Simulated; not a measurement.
## Bands by layer and vacuum level of bilayer T-ZrS2

How far below the vacuum do the levels of bilayer T-ZrS2 lie, and where along the normal do they sit?

Main program and level: unnamed code; DFT, PBEsol, plane-wave PAW, default files, scalar-relativistic, in the first sound run; inputs show where later runs differ.

### Step 1. Starting point

The cell holds 6 atoms: 4 S and 2 Zr. Its edges and angles: a = 3.630 Å, b = 3.630 Å, c = 23.766 Å, α = 90.0°, β = 90.0°, γ = 120.0°. It derives from ZrS2. How the cell was made: sheets cut from a layered crystal; 2 sheets. Regions: L1, 1 atom (1 S); L2, 1 atom (1 Zr); L3, 1 atom (1 S); rest, 3 atoms (2 S and 1 Zr). Vacuum lies along c.

### Step 2. Relaxation

Levels and vacuum steps follow bond lengths, so the atoms are relaxed first. A dispersion term is on, which sets the spacing of the sheets.

The input, input.yaml:

```yaml
crystal:
  lattice:
    - [3.629999041, 0.0, 0.0]
    - [-1.81499952, 3.143671385, 0.0]
    - [0.0, 0.0, 23.76564]
  atoms:
    - { symbol: S, position: [0.333333333, 0.666666667, 0.684418345] }
    - { symbol: Zr, position: [0.0, 0.0, 0.623076845] }
    - { symbol: S, position: [0.666666667, 0.333333333, 0.561735346] }
    - { symbol: S, position: [0.333333333, 0.666666667, 0.438264654] }
    - { symbol: Zr, position: [0.0, 0.0, 0.376923155] }
    - { symbol: S, position: [0.666666667, 0.333333333, 0.315581655] }
kpoints:
  mp_grid: { grid: [6, 6, 1] }
scf:
  occupations: { method: fermi_dirac, width: 0.02 }
  n_extra_bands: 8
hamiltonian:
  xc: pbesol
  pseudopotentials: { kind: paw }
  dispersion: d3bj
output:
  forces: true
  write_potential: true
  volumetric_format: []
relax:
  f_tol: 0.03
  max_steps: 45
```

Command:

```console
$ dft run input.yaml --threads 4 --pin off --max-ram 10240MiB --backend cpu --events-out ev --progress --plain --runs-dir out
```

Numbers of over 12 decimals in the logs are rounded to 6 here.

The program printed:

```text
scf.n_extra_bands = 8 over 24 filled bands (N_el = 48.0): the run solves 32 bands
Engine: dft, x86_64-unknown-linux-gnu
Pseudopotentials: kind: paw
Pseudopotential: S, paw, valence charge 6, recommended cutoff 420 eV (normal), S.paw
Pseudopotential: Zr, paw, valence charge 12, recommended cutoff 420 eV (normal), Zr.paw
Functional definition: PBEsol
  exchange = pbesol_x
  correlation = pbesol_c
Crystal: 6 atoms, lattice volume = 271.202 Å³
Basis set: ecut = 420 eV, 5215 PW (Γ), exchange–correlation on 50×50×320 points (8 copies of the dense FFT grid, shifted against one another)
Bands: 32, of which v1, the nominal top of the filled ones, is band 24 counted from 1 (23 counted from 0)
Symmetry: 12 space group operations
Space group: P-3m1 (ITA 164), of the structure as read, at distance tolerance 6.5e-5 Å
k-points: 7 of 36
Non-local potential: S, projectors of the file, l = 0: 2, l = 1: 2, l = 2: 2
Non-local potential: Zr, projectors of the file, l = 0: 3, l = 1: 2, l = 2: 2, l = 3: 2
PAW form: soft (Blöchl's): semilocal exchange-correlation on the pseudo side does not see the compensation charge
PAW frozen core: S, regenerated for the run's functional, and the local potential with it (the file was generated under x = pbe(κ = 0.804, μ = 0.219515), c = pbe(β = 0.066725))
PAW frozen core: Zr, regenerated for the run's functional, and the local potential with it (the file was generated under x = pbe(κ = 0.804, μ = 0.219515), c = pbe(β = 0.066725))
PAW one-centre angular grid: S, 110 points (default); XC on 64 Gauss nodes
PAW one-centre angular grid: Zr, 590 points (default); XC on 64 Gauss nodes
Initial density: superposition of atomic densities (neutral atoms: chi_scale 0, normalization atom), corrected by the library's trained network
Initial wavefunctions: pseudopotential atomic-orbital guess
Functional: x = pbesol(κ = 0.804, μ = 0.123457), c = pbesol(β = 0.046)
SCF iter   1: F=—  HF=-11807.803840 eV  |F-HF|=—  |Δ(HF+E_count)|=         —  Δρ=3.63e-3  dr2=8.73e-2  ethr=1.77e-3  ⟨swp⟩=8.0  Hψ=1095  notcnv=0
preconditioner: auto → Resta (q_TF=auto, 2.044 Å⁻¹)  ε∞=3.7  [insulator: Δε(μ)=0.836 eV  Ē_g=7.755 eV  σ=0.020 eV  W_gap=1.00  n_scr=32 (ndim 8)  ℏωp=12.8 eV  f_vac=0.495  D(μ)=0.00/eV (n_scr^D=0)  ε∞_Penn≈3.7  vacuum switching on, ρ_ref=4.4e-3 e/Å³]
SCF iter   2: F=—  HF=-11807.793209 eV  |F-HF|=—  |Δ(HF+E_count)|=   1.06e-2  Δρ=1.30e-3  dr2=1.11e-2  ethr=1.82e-4  ⟨swp⟩=3.1  Hψ=418  notcnv=0  defer=16
SCF iter   3: F=—  HF=-11807.792457 eV  |F-HF|=—  |Δ(HF+E_count)|=   7.53e-4  Δρ=7.12e-4  dr2=2.01e-3  ethr=2.32e-5  ⟨swp⟩=2.3  Hψ=324  notcnv=0  defer=16
SCF iter   4: F=—  HF=-11807.792700 eV  |F-HF|=—  |Δ(HF+E_count)|=   2.44e-4  Δρ=3.80e-4  dr2=8.73e-4  ethr=4.18e-6  ⟨swp⟩=2.3  Hψ=332  notcnv=0  defer=16
SCF iter   5: F=—  HF=-11807.792742 eV  |F-HF|=—  |Δ(HF+E_count)|=   4.19e-5  Δρ=1.03e-4  dr2=2.87e-5  ethr=1.82e-6  ⟨swp⟩=2.0  Hψ=279  notcnv=0  defer=16
SCF iter   6: F=-11807.792750 eV  HF=-11807.792752 eV  |F-HF|=2.28e-6  |Δ(HF+E_count)|=   9.77e-6  Δρ=3.20e-5  dr2=5.30e-6  ethr=4.69e-8  ⟨swp⟩=12.0  Hψ=1941  notcnv=0
SCF 1 converged in 6 iterations: F = -11807.792750 eV  dr2 = 5.30e-6
  Residual-converged pass: ⟨swp⟩=1.0  Hψ=252  notcnv=0  max |occ|·‖R‖ = 6.9e-9 eV (tolerance 1.0e-8 eV)  dr2=5.30e-6  dr2_onsite=7.93e-8  max |Δocc| = 2.3e-20
  greatest PAW one-centre occupation: 0.996 electrons in one spin orbital (limit 2), on the Zr atom at site 4 (counted from 0), in its partial waves of l = 0
relax step   1: F+E_penalty+E_count = -11807.79274972 eV  Δ(F+E_penalty+E_count) = +0.000e0 eV  max|allowed force component| = 1.614e-1 eV/Å  Δτ_max = 0.0000 Å  (6 SCF iters, dr2 threshold 2.25e-5 eV, accepted)
Initial density: handed on by an earlier stage of this run
Initial wavefunctions: those handed on with the density
iter 1 solved again at ethr=7.70e-4 eV; its pass at ethr=3.10e-3 eV (dr2=3.70e-1 eV) is discarded
SCF iter   1: F=—  HF=-11807.879552 eV  |F-HF|=—  |Δ(HF+E_count)|=         —  Δρ=1.02e-2  dr2=3.73e-1  ethr=7.70e-4  ⟨swp⟩=1.0  Hψ=1116  notcnv=0
preconditioner: auto → Resta (q_TF=auto, 2.044 Å⁻¹)  ε∞=3.6  [insulator: Δε(μ)=0.982 eV  Ē_g=7.878 eV  σ=0.020 eV  W_gap=1.00  n_scr=32 (ndim 8)  ℏωp=12.8 eV  f_vac=0.514  D(μ)=0.00/eV (n_scr^D=0)  ε∞_Penn≈3.6  vacuum switching on, ρ_ref=4.5e-3 e/Å³]
SCF iter   2: F=—  HF=-11807.839100 eV  |F-HF|=—  |Δ(HF+E_count)|=   4.05e-2  Δρ=4.79e-3  dr2=1.27e-1  ethr=7.70e-4  ⟨swp⟩=2.6  Hψ=310  notcnv=0
SCF iter   3: F=—  HF=-11807.826109 eV  |F-HF|=—  |Δ(HF+E_count)|=   1.30e-2  Δρ=3.21e-3  dr2=2.77e-2  ethr=2.64e-4  ⟨swp⟩=2.6  Hψ=305  notcnv=0  defer=14
SCF iter   4: F=—  HF=-11807.823765 eV  |F-HF|=—  |Δ(HF+E_count)|=   2.34e-3  Δρ=1.12e-3  dr2=3.71e-3  ethr=5.76e-5  ⟨swp⟩=2.0  Hψ=296  notcnv=0  defer=16
SCF iter   5: F=—  HF=-11807.823503 eV  |F-HF|=—  |Δ(HF+E_count)|=   2.62e-4  Δρ=2.39e-4  dr2=1.40e-4  ethr=7.73e-6  ⟨swp⟩=2.3  Hψ=321  notcnv=0  defer=16
SCF iter   6: F=—  HF=-11807.823637 eV  |F-HF|=—  |Δ(HF+E_count)|=   1.34e-4  Δρ=5.12e-5  dr2=8.23e-6  ethr=2.91e-7  ⟨swp⟩=2.4  Hψ=351  notcnv=0  defer=16
SCF iter   7: F=-11807.823643 eV  HF=-11807.823643 eV  |F-HF|=3.72e-8  |Δ(HF+E_count)|=   5.25e-6  Δρ=8.24e-6  dr2=6.26e-7  ethr=3.39e-9  ⟨swp⟩=11.7  Hψ=1769  notcnv=0
SCF 2 converged in 7 iterations: F = -11807.823643 eV  dr2 = 6.26e-7
relax step   2: F+E_penalty+E_count = -11807.82364265 eV  Δ(F+E_penalty+E_count) = -3.089e-2 eV  max|allowed force component| = 5.142e-2 eV/Å  Δτ_max = 0.1944 Å  (7 SCF iters, dr2 threshold 1.63e-6 eV, accepted)
SCF iter   1: F=—  HF=-11807.825863 eV  |F-HF|=—  |Δ(HF+E_count)|=         —  Δρ=1.61e-3  dr2=9.42e-3  ethr=1.87e-4  ⟨swp⟩=3.0  Hψ=537  notcnv=0  defer=16
preconditioner: auto → Resta (q_TF=auto, 2.044 Å⁻¹)  ε∞=3.6  [insulator: Δε(μ)=0.961 eV  Ē_g=7.878 eV  σ=0.020 eV  W_gap=1.00  n_scr=32 (ndim 8)  ℏωp=12.8 eV  f_vac=0.508  D(μ)=0.00/eV (n_scr^D=0)  ε∞_Penn≈3.6  vacuum switching on, ρ_ref=4.5e-3 e/Å³]
SCF iter   2: F=—  HF=-11807.824829 eV  |F-HF|=—  |Δ(HF+E_count)|=   1.03e-3  Δρ=7.53e-4  dr2=3.19e-3  ethr=1.96e-5  ⟨swp⟩=2.3  Hψ=378  notcnv=0  defer=16
SCF iter   3: F=—  HF=-11807.824491 eV  |F-HF|=—  |Δ(HF+E_count)|=   3.37e-4  Δρ=5.19e-4  dr2=6.97e-4  ethr=6.65e-6  ⟨swp⟩=2.0  Hψ=280  notcnv=0  defer=16
SCF iter   4: F=—  HF=-11807.824435 eV  |F-HF|=—  |Δ(HF+E_count)|=   5.67e-5  Δρ=2.24e-4  dr2=1.49e-4  ethr=1.45e-6  ⟨swp⟩=2.0  Hψ=278  notcnv=0  defer=16
SCF iter   5: F=—  HF=-11807.824414 eV  |F-HF|=—  |Δ(HF+E_count)|=   2.05e-5  Δρ=5.32e-5  dr2=6.89e-6  ethr=3.11e-7  ⟨swp⟩=2.4  Hψ=319  notcnv=0  defer=16
SCF iter   6: F=—  HF=-11807.824483 eV  |F-HF|=—  |Δ(HF+E_count)|=   6.92e-5  Δρ=9.05e-6  dr2=2.52e-7  ethr=1.44e-8  ⟨swp⟩=2.7  Hψ=371  notcnv=0  defer=16
SCF iter   7: F=-11807.824484 eV  HF=-11807.824484 eV  |F-HF|=5.39e-9  |Δ(HF+E_count)|=   1.20e-7  Δρ=1.58e-6  dr2=1.83e-8  ethr=2.08e-10  ⟨swp⟩=10.1  Hψ=1552  notcnv=0
SCF 3 converged in 7 iterations: F = -11807.824484 eV  dr2 = 1.83e-8
relax step   3: F+E_penalty+E_count = -11807.82448354 eV  Δ(F+E_penalty+E_count) = -8.409e-4 eV  max|allowed force component| = 1.590e-2 eV/Å  Δτ_max = 0.0314 Å  (7 SCF iters, accepted)
NSCF: frozen V_eff on 7 k-points
the band table was solved once a step of the walk had ended and its energy, with any forces and stress, was formed, with the checks that follow a solve (1273 applications of the Hamiltonian). They found nothing against the state; the energy, forces and stress were not computed again (output.eigenvalues in the input reference)
SCF converged after 7 iterations
Free energy (F): -11807.824484 eV
Harris-Foulkes:  -11807.824484 eV  (|F-HF|=5.39e-9)
Internal energy: -11807.824484 eV  (E = F + TS)
E sigma→0 (E₀):  -11807.824484 eV
Fermi energy:    0.785158 eV
--- Per-component energies (eV) ---
  E_band       = -650.578250
  E_kinetic    = 1094.969436
  E_local      = -25185.635131  (includes V_loc(G=0)·N_el)
  E_nonlocal   = 273.391089
  E_hartree    = 12040.358839
  E_xc         = -707.574679
  E_vxc        = -732.797531  (∫ρ·V_xc dr)
  E_paw        = -8135.519207  (= ΣΔE_a)
  E_vpaw       = -181.205370  (= ΣTr[D̂ρ^β])
  E_aug_tail   = 0.000051  (compensation charges beyond the density's cutoff)
  E_ewald      = 8813.206632
  E_disp       = -1.600751  (pairwise vdW)
  E_core_change = 0.579238  (= ΣΔE_core)
  E_smearing   = -0.000000  (= −TS)
  E_closure    = -0.000000  (closes the sum)
  Σ components = -11807.824484   (vs F -11807.824484, Δ=0.00e0)
--- Forces (eV/Å), atoms counted from 1 ---
  atom   1  S      0.00000000    -0.00000000     0.00330730
  atom   2  Zr    -0.00000000     0.00000000    -0.00174206
  atom   3  S     -0.00000000     0.00000000    -0.01590185
  atom   4  S      0.00000000    -0.00000000     0.01590185
  atom   5  Zr     0.00000000    -0.00000000     0.00174206
  atom   6  S     -0.00000000     0.00000000    -0.00330730
  max |Σ_I F_I| component: 1.89e-17 eV/Å
--- Band table (eV; the first three rows and the last of 7) ---
  k-point 0: bands = [... 20 lower, 0.1736, 0.1736, 0.3105, 0.3105, 1.8725, 1.8725, 1.9093, 1.9093, ... 4 higher]
  k-point 1: bands = [... 20 lower, -0.4482, -0.4169, -0.2713, 0.1705, 1.8741, 1.9187, 2.6619, 2.6702, ... 4 higher]
  k-point 2: bands = [... 20 lower, -0.8878, -0.8499, -0.6386, -0.2701, 1.4648, 1.5320, 3.4102, 3.4799, ... 4 higher]
  k-point 6: bands = [... 20 lower, -1.6018, -1.4869, -1.4869, -1.1298, 2.6035, 2.6931, 3.3239, 3.3239, ... 4 higher]
--- Relaxed structure (3 steps of the walk, 3 accepted, 0 SCFs on fresh bases) ---
  F+E_penalty+E_count = -11807.82448354 eV   max|allowed force component| = 1.590e-2 eV/Å
  atoms:
    - { symbol: S, position: [0.333333, 0.666667, 0.677561] }
    - { symbol: Zr, position: [0, 0, 0.616846] }
    - { symbol: S, position: [0.666667, 0.333333, 0.556129] }
    - { symbol: S, position: [0.333333, 0.666667, 0.443871] }
    - { symbol: Zr, position: [0, 0, 0.383154] }
    - { symbol: S, position: [0.666667, 0.333333, 0.322439] }
```

The job ended after 3.5 s (4 threads of Intel Xeon 6975P-C (Granite Rapids), shared host; peak memory 0.73 GiB).

Step by step:

```tsv
step	energy less that of the first step (eV)	largest force component (eV/Å)
1	0.0000	0.1614
2	-0.0309	0.0514
3	-0.0317	0.0159
```

Forces are held to the 12 operations that the run works with; a distortion that breaks them can't arise in this run.

The atoms that moved most (Å):

```tsv
atom	dx	dy	dz	length
S6	0.000	0.000	0.163	0.163
S1	0.000	0.000	-0.163	0.163
Zr2	0.000	0.000	-0.148	0.148
Zr5	0.000	0.000	0.148	0.148
S3	0.000	0.000	-0.133	0.133
S4	0.000	0.000	0.133	0.133
```

Final coordinates:

```xyz
6
Lattice="3.6300 0.0000 0.0000 -1.8150 3.1437 0.0000 0.0000 0.0000 23.7656" Properties=species:S:1:pos:R:3
S     0.0000    2.0958   16.1027
Zr    0.0000    0.0000   14.6597
S     1.8150    1.0479   13.2168
S     0.0000    2.0958   10.5489
Zr    0.0000    0.0000    9.1059
S     1.8150    1.0479    7.6630
```

A gap read on the k-mesh alone can miss the band edges.

Numbers from this step:

```
free energy                                                         : -11807.8245 eV
Fermi energy                                                        : 0.7852 eV
symmetry operations                                                 : 12
gap on the k-mesh                                                   : 0.9576 eV
ionisation potential, upper face                                    : 6.352 eV
upper vacuum level less the lowest empty level (Kohn–Sham affinity) : 5.394 eV
ionisation potential, lower face                                    : 6.352 eV
```

The relaxation ends 5.3 meV an atom lower, with a largest force component of 0.016 eV/Å.

### Step 3. Bands by layer

The main run: bands along the zone's path, each state's share in the top and middle regions, the DOS and the planar potential.

The input, input.yaml:

```yaml
crystal:
  lattice:
    - [3.6299990409, -3.0e-10, 0.0]
    - [-1.8149995202, 3.1436713853, 0.0]
    - [0.0, 0.0, 23.76564]
  atoms:
    - { symbol: S, position: [0.3333333333, 0.6666666667, 0.6775613198] }
    - { symbol: Zr, position: [0.0, 0.0, 0.6168457856] }
    - { symbol: S, position: [0.6666666667, 0.3333333333, 0.5561291277] }
    - { symbol: S, position: [0.3333333333, 0.6666666667, 0.4438708723] }
    - { symbol: Zr, position: [0.0, 0.0, 0.3831542144] }
    - { symbol: S, position: [0.6666666667, 0.3333333333, 0.3224386802] }
kpoints:
  mp_grid: { grid: [12, 12, 1] }
scf:
  occupations: { method: fermi_dirac, width: 0.02 }
  n_extra_bands: 9
hamiltonian:
  xc: pbesol
  pseudopotentials: { kind: paw }
output:
  forces: true
  write_potential: true
  volumetric_format: []
  efg: { contact_densities: true }
  dos:
    projected: true
    de: 0.05
    e_range: [-30, 12]
    method: { smearing: { sigma: 0.12, scheme: gaussian } }
  eigenstates:
    kpoints:
      - [0.33333333, 0.33333333, 0.0]
      - [0.31666667, 0.31666667, 0.0]
      - [0.3, 0.3, 0.0]
      - [0.28333333, 0.28333333, 0.0]
      - [0.26666667, 0.26666667, 0.0]
      - [0.25, 0.25, 0.0]
      # [... 40 more points ...]
      - [0.36666667, 0.26666667, 0.0]
      - [0.35, 0.3, 0.0]
    e_range: [-8.0, 6.0]
    unfold:
      supercell_matrix: [[1, 0, 0], [0, 1, 0], [0, 0, 1]]
      layers:
        axis: 3
        edges: [0.154128, 0.413512, 0.413612, 0.586387, 0.586487, 0.845872]
```

The program printed:

```text
[...]
Zr: output.efg is read without spin–orbit coupling, which moves field gradients at and beside such atoms by some per cent and up to a factor of two; PAW files take it under magnetization.noncollinear and magnetization.spin_orbit
[...]
Crystal: 6 atoms, lattice volume = 271.202 Å³
Basis set: ecut = 420 eV, 5215 PW (Γ), exchange–correlation on 50×50×320 points (8 copies of the dense FFT grid, shifted against one another)
Bands: 33, of which v1, the nominal top of the filled ones, is band 24 counted from 1 (23 counted from 0)
Symmetry: 12 space group operations
[...]
k-points: 19 of 144
[...]
SCF iter   1: F=—  HF=-11806.260274 eV  |F-HF|=—  |Δ(HF+E_count)|=         —  Δρ=3.89e-3  dr2=1.01e-1  ethr=1.77e-3  ⟨swp⟩=7.7  Hψ=3110  notcnv=0  defer=2
[...]
SCF iter   9: F=-11806.246812 eV  HF=-11806.246812 eV  |F-HF|=1.33e-8  |Δ(HF+E_count)|=   1.10e-8  Δρ=1.43e-6  dr2=1.65e-8  ethr=2.08e-10  ⟨swp⟩=9.0  Hψ=3919  notcnv=0
SCF 1 converged in 9 iterations: F = -11806.246812 eV  dr2 = 1.65e-8
[...]
NSCF: frozen V_eff on 48 k-points
SCF converged after 9 iterations
Free energy (F): -11806.246812 eV
[...]
Internal energy: -11806.246812 eV  (E = F + TS)
E sigma→0 (E₀):  -11806.246812 eV
Fermi energy:    0.783075 eV
[...]
--- Forces (eV/Å), atoms counted from 1 ---
  atom   1  S      0.00000000    -0.00000000     0.07609742
  atom   2  Zr    -0.00000000     0.00000000     0.08240831
  atom   3  S      0.00000000     0.00000000     0.00689989
  atom   4  S      0.00000000    -0.00000000    -0.00689989
  atom   5  Zr     0.00000000    -0.00000000    -0.08240831
  atom   6  S     -0.00000000     0.00000000    -0.07609742
  max |Σ_I F_I| component: 1.85e-17 eV/Å
--- PAW observables at the nuclei: V_zz in 10²¹ V/m², potentials from the cell's mean, atoms counted from 1 ---
  atom   1  S  V_zz =    -0.371043   η = 0.0000   by run symmetry: allowed
            electrostatic potential = -1626.926640 V   contact ρ = 19700.989880 e/Å³
  atom   2  Zr V_zz =    -1.371246   η = 0.0000   by run symmetry: allowed
            electrostatic potential = -5913.357950 V   contact ρ = 489715.063591 e/Å³
  atom   3  S  V_zz =    +0.197290   η = 0.0000   by run symmetry: allowed
            electrostatic potential = -1626.840704 V   contact ρ = 19701.332047 e/Å³
  atom   4  S  V_zz =    +0.197290   η = 0.0000   by run symmetry: allowed
            electrostatic potential = -1626.840704 V   contact ρ = 19701.332047 e/Å³
  atom   5  Zr V_zz =    -1.371246   η = 0.0000   by run symmetry: allowed
            electrostatic potential = -5913.357950 V   contact ρ = 489715.063591 e/Å³
  atom   6  S  V_zz =    -0.371043   η = 0.0000   by run symmetry: allowed
            electrostatic potential = -1626.926640 V   contact ρ = 19700.989880 e/Å³
--- Band table (eV; the first three rows and the last of 19) ---
  k-point 0: bands = [... 20 lower, 0.1687, 0.1687, 0.3055, 0.3055, 1.8771, 1.8771, 1.9140, 1.9140, ... 5 higher]
  k-point 1: bands = [... 20 lower, -0.1812, -0.0585, 0.0986, 0.1584, 1.9423, 1.9961, 2.1397, 2.1814, ... 5 higher]
  k-point 2: bands = [... 20 lower, -0.4515, -0.4205, -0.2745, 0.1668, 1.8774, 1.9223, 2.6650, 2.6735, ... 5 higher]
  k-point 18: bands = [... 20 lower, -1.6051, -1.4888, -1.4888, -1.1333, 2.6087, 2.6988, 3.3268, 3.3268, ... 5 higher]
```

Elapsed: 8.9 s, on 4 threads; peak memory 0.84 GiB; 32 s of CPU time.

In the SCF lines HF is the Harris–Foulkes energy and dr2 the Hartree energy of the density residual, in eV; the loop may stop once dr2 is under the threshold and the program's other checks hold. Hψ counts applications of the Hamiltonian.

This step gave:

| Item | Value |
| --- | --- |
| free energy | -11806.2468 eV |
| Fermi energy | 0.7831 eV |
| gap on the k-mesh | 0.9656 eV |
| zero of energy | valence-band maximum |
| share of occupied states in no projected shell | 0.0062 of the occupied states in the window |
| ionisation potential, upper face | 6.356 eV |
| upper vacuum level less the lowest empty level (Kohn–Sham affinity) | 5.391 eV |
| ionisation potential, lower face | 6.356 eV |

A(k,E), total over k along the path and E. Zero: valence-band maximum.

Values in eV⁻¹, 12 rows by 16 columns, each cell a mean:
```
0.3 0.9 1.8 2.2 2.2 1.5 0.4 0.9 2.0 1.6 0.5 0.3 0.5 0.4 0.3 0.2
3.3 2.6 2.0 1.9 1.7 0.9 0.3 0.5 1.3 2.4 3.5 3.5 3.3 3.5 3.6 3.5
2.3 2.9 3.4 3.3 3.5 2.9 2.1 2.4 2.7 1.5 0.3 0.2 0.1 0.2 1.3 2.1
0.1 0.2 0.3 0.4 0.6 2.1 3.5 2.9 1.9 1.9 1.8 1.8 1.7 1.8 0.8 0.1
0.1 0.1 0.1 0.2 0.6 1.1 2.8 1.7 0.8 0.4 0.2 0.3 0.3 0.2 0.1 0.1
0.2 0.8 1.8 1.9 3.0 4.1 2.1 3.4 3.6 3.3 3.0 2.4 2.4 1.4 0.6 0.2
5.1 3.9 2.9 3.3 2.3 0.7 1.0 0.8 1.5 1.4 1.7 2.3 2.1 3.3 4.3 5.2
1.9 3.2 3.3 3.7 3.2 3.5 3.7 3.6 3.3 3.9 3.9 3.8 4.2 3.9 3.1 2.0
4.2 3.5 3.4 2.5 2.5 1.6 1.2 1.3 2.2 2.5 2.6 1.7 1.0 1.2 2.9 4.2
0.1 0.2 0.1 0.1 0.2 0.6 0.9 0.8 0.3 0.1 0.2 1.2 1.7 1.6 0.6 0.1
0.0 0.0 0.0 0.0 0.0 0.0 0.0 0.0 0.0 0.0 0.0 0.1 0.1 0.1 0.0 0.0
0.0 0.0 0.0 0.0 0.0 0.0 0.0 0.0 0.0 0.0 0.0 0.0 0.0 0.0 0.0 0.0
```
Columns: k along the path (Å⁻¹) from 0 to 2.73; rows upwards: E (eV) from -7.22 to 4.83.

A(k,E), top over k along the path and E. Zero: valence-band maximum.

Ten even steps from '0' (0.01 eV⁻¹) to '9' (2.52 eV⁻¹), each cell a mean:
```
001244555431013444200000000000
000011000000000000000112100000
345554431000000012357998999743
754320013321112345653100011367
545555542122322452000000000144
001233457898788621000000003310
000000000002321123443322331000
000000000000000000000122100000
000000000112421100000000000000
000001232356566432211000000000
000233114540003444544444421000
343101333201221220012333453343
887776431000000023222222246788
013443344456765445666678654420
653336765542224555543222333246
555543222222222222232100001355
000000001111111111012321223200
000000000000000000000012100000
000000000000000000000000000000
000000000000000000000000000000
000000000000000000000000000000
000000000000000000000000000000
```
Columns: k along the path (Å⁻¹) from 0 to 2.73; rows upwards: E (eV) from -7.22 to 4.83.

(Continued in part 2 of 3.)

[Logs are printed without paths, hosts, clocks, repeated set-up lines and the standing remarks that a program may print on its own settings, such as how far it seeks lower states.]

[Hosts, paths, dates, database ids (printed as entryN), source tags and the programs' standing remarks are cut or masked in the printed files.]

[Maps of the electrostatic potential energy from the program leave out the sawtooth potential of an applied field or a dipole correction, so their vacuum need not be flat; work functions include it.]
